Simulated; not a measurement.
## Collinear magnetic orders of FeCo in Cmmm, not its usual structure

A self-consistent run ends on one state, which hangs on the start. Several orders of FeCo in Cmmm, not its usual structure are therefore started and their energies compared.

Program: an electronic-structure code. Level of theory: PBEsol; plane-wave spin-polarised DFT, collinear, default PAW files, self-consistent single point. Results are calculated unless marked as measured.

This is a report of a sequence of runs, with most program output left out.

In doubt: warnings of the run leave room for a lower electronic state (steps 3, 4, 5), so energies may not be the lowest and differences between runs may mislead.

**1. The structure**

The structure is orthorhombic, space group Cmmm (No. 65). The conventional cell has a = 2.833 Å, b = 4.014 Å, c = 3.995 Å, α = 90.00°, β = 90.00°, γ = 90.00°. Fe has 4 Co at 2.45 Å and 4 Fe at 2.46 Å nearest. Nearest to Co lie 4 Fe at 2.45 Å and 4 Co at 2.46 Å. Farther neighbours are not listed.

**2. Order 1, typed as ferro ++**

A self-consistent run from these starting moments shows which magnetic state they lead to.

All moments start parallel, the simplest order.

input.yaml

```yaml
crystal:
  lattice:
    - [1.41672541, -2.00724855, 0.0]
    - [1.41672541, 2.00724855, 0.0]
    - [0.0, 0.0, 3.99452023]
  atoms:
    - { symbol: Fe, position: [0.5, 0.5, 0.5], spin: 2.8 }
    - { symbol: Co, position: [0.0, 0.0, 0.0], spin: 2.0 }
magnetization:
  spin_polarized: true
kpoints:
  mp_grid: { grid: [16, 16, 10] }
hamiltonian:
  xc: pbesol
scf:
  occupations: { method: fermi_dirac, width: 0.15 }
checkpoint:
  write: ground.run
  compress: false
  write_wavefunctions: false
  write_every: 100000
```

Launch:

```
> dft run input.yaml --threads 2 --pin off --max-ram 5120MiB --backend cpu --events-out ev --progress --plain --runs-dir out
```

Run time: 15 s. Hardware: 2 threads of Arm Neoverse V2, shared host; peak memory 0.61 GiB; 29 s of CPU time.

Site moment by atom:

```
atom  site moment (μB)
 Fe1              2.57
 Co2              1.81
```

The run ends ferromagnetic, with moments up to 2.57 μB.

**3. Run 2 (antiferro q=(1/2,1/2,1/2) +−+−)**

Wavevectors q are in fractions of the reciprocal vectors of the first cell as typed.

Now an order with opposed moments, at the same cutoff and smearing.

The cell is doubled to 4 atoms to hold this order.

input.yaml, the sections that differ from step 2:

```yaml
crystal:
  lattice:
    - [2.83345082, -4.0144971, 0.0]
    - [2.83345082, 0.0, 0.0]
    - [1.41672541, -2.00724855, 3.99452023]
  atoms:
    - { symbol: Fe, position: [0.75, 0.5, 0.5], spin: 2.8 }
    - { symbol: Fe, position: [0.25, 0.5, 0.5], spin: -2.8 }
    - { symbol: Co, position: [0.0, 0.0, 0.0], spin: 2.0 }
    - { symbol: Co, position: [0.5, 0.0, 0.0], spin: -2.0 }
kpoints:
  mp_grid: { grid: [16, 16, 16] }
# magnetization, hamiltonian, scf, checkpoint: as in step 2
```

The job ended after 3.7 min (2 threads; peak memory 2.1 GiB; 7.3 min of CPU time).

Site moment by atom:

```
atom  site moment (μB)
 Fe1              2.30
 Fe2             -2.30
 Co3              0.51
 Co4             -0.51
```

The run ends antiferromagnetic, with moments up to 2.30 μB, 268 meV an atom above the first run in free energy.

**4. Start 3: antiferro q=(1/2,1/2,0) +−+−**

The density is converged from the given moments; the state reached depends on that start.

This order needs a doubled cell of 4 atoms.

This run holds the same structure in another cell (c 4.690 → 3.995 Å, α 72.4 → 90.0°, β 58.4 → 90.0°).

input.yaml, the sections that differ from step 3:

```yaml
crystal:
  lattice:
    - [2.83345082, -4.0144971, 0.0]
    - [2.83345082, 0.0, 0.0]
    - [0.0, 0.0, 3.99452023]
  atoms:
    - { symbol: Fe, position: [0.0, 0.5, 0.5], spin: 2.8 }
    - { symbol: Fe, position: [0.5, 0.5, 0.5], spin: -2.8 }
    - { symbol: Co, position: [0.0, 0.0, 0.0], spin: 2.0 }
    - { symbol: Co, position: [0.5, 0.0, 0.0], spin: -2.0 }
kpoints:
  mp_grid: { grid: [8, 16, 10] }
# magnetization, hamiltonian, scf, checkpoint: as in step 3
```

Run time: 30 s. Hardware: 2 threads; peak memory 0.98 GiB; 58 s of CPU time.

Site moment by atom:

```csv
atom,site moment (μB)
Fe1,2.22
Fe2,-2.22
Co3,1.24
Co4,-1.24
```

The run ends antiferromagnetic, with moments up to 2.22 μB, 222 meV an atom above the first run in free energy.

**5. Start 4: antiferro q=(1/2,1/2,0) +−−+**

The cell is doubled to 4 atoms to hold this order.

input.yaml, the sections that differ from step 4:

```yaml
crystal:
  lattice:
    - [2.83345082, -4.0144971, 0.0]
    - [2.83345082, 0.0, 0.0]
    - [0.0, 0.0, 3.99452023]
  atoms:
    - { symbol: Fe, position: [0.0, 0.5, 0.5], spin: 2.8 }
    - { symbol: Fe, position: [0.5, 0.5, 0.5], spin: -2.8 }
    - { symbol: Co, position: [0.0, 0.0, 0.0], spin: -2.0 }
    - { symbol: Co, position: [0.5, 0.0, 0.0], spin: 2.0 }
# magnetization, kpoints, hamiltonian, scf, checkpoint: as in step 4
```

Run time: 74 s. Hardware: 2 threads; peak memory 1 GiB.

The run ends ferromagnetic, with moments up to 2.57 μB; some typed moments turned over.

**6. Ranking**

Lowest of the starts tried; no proof of the ground state; «order kept» is no where a typed moment turned over or fell under 0.15 μB. Ranking, by row:

| typed order | final state | order kept | energy over the lowest (meV an atom) | energy (meV a magnetic atom) | largest moment (μB) | net moment (μB a cell) | atoms |
| --- | --- | --- | --- | --- | --- | --- | --- |
| ferro ++ | ferromagnetic | yes | 0 | 0 | 2.567 | 4.289 | 2 |
| antiferro q=(1/2,1/2,0) +--+ | ferromagnetic | no | 0.001 | 0.001 | 2.567 | -8.578 | 4 |
| antiferro q=(1/2,1/2,0) +-+- | antiferromagnetic | yes | 222 | 222 | 2.221 | 0 | 4 |
| antiferro q=(1/2,1/2,1/2) +-+- | antiferromagnetic | yes | 268.3 | 268.3 | 2.297 | 0 | 4 |

**7. Summary of results**

```
lowest state found                : ferromagnetic (typed ferro ++)
largest site moment in that state : 2.57 μB
net moment a cell in that state   : 4.29 μB
next state                        : antiferromagnetic, 222 meV a magnetic atom higher
```

What this shows: Of the runs that finished, the ferromagnetic state from the start «ferro ++» lies lowest, with moments up to 2.57 μB, 222 meV a magnetic atom below the next, an antiferromagnetic state. 1 of 4 starts lost or turned typed moments, so their energies belong to the state reached, not the one typed.

Caveats: The k meshes of the cells are not all equivalent, which blurs small differences. Only free energies at a smearing of 0.15 eV are compared; with states at the Fermi level the differences shift at zero width. Only 3 distinct collinear end states were compared; further patterns, canted and longer-period orders are not in the ranking. The cell is a computed entry of a database, at its computed volume; whether it is the phase that this substance takes at low temperature was not checked, so the results belong to this structure alone.

[Logs and program files are shortened in this print: banners, set-up blocks, solver, clock and traceback lines can be left out without a mark of their own.]

[Logs are printed without paths, hosts, clocks, repeated set-up lines and the standing remarks that a program may print on its own settings, such as how far it seeks lower states.]

[Hosts, paths, dates, database ids (printed as entryN), source tags and the programs' standing remarks are cut or masked in the printed files.]

[Where a cell is said to come from a database of computed structures, the database is the Materials Project.]
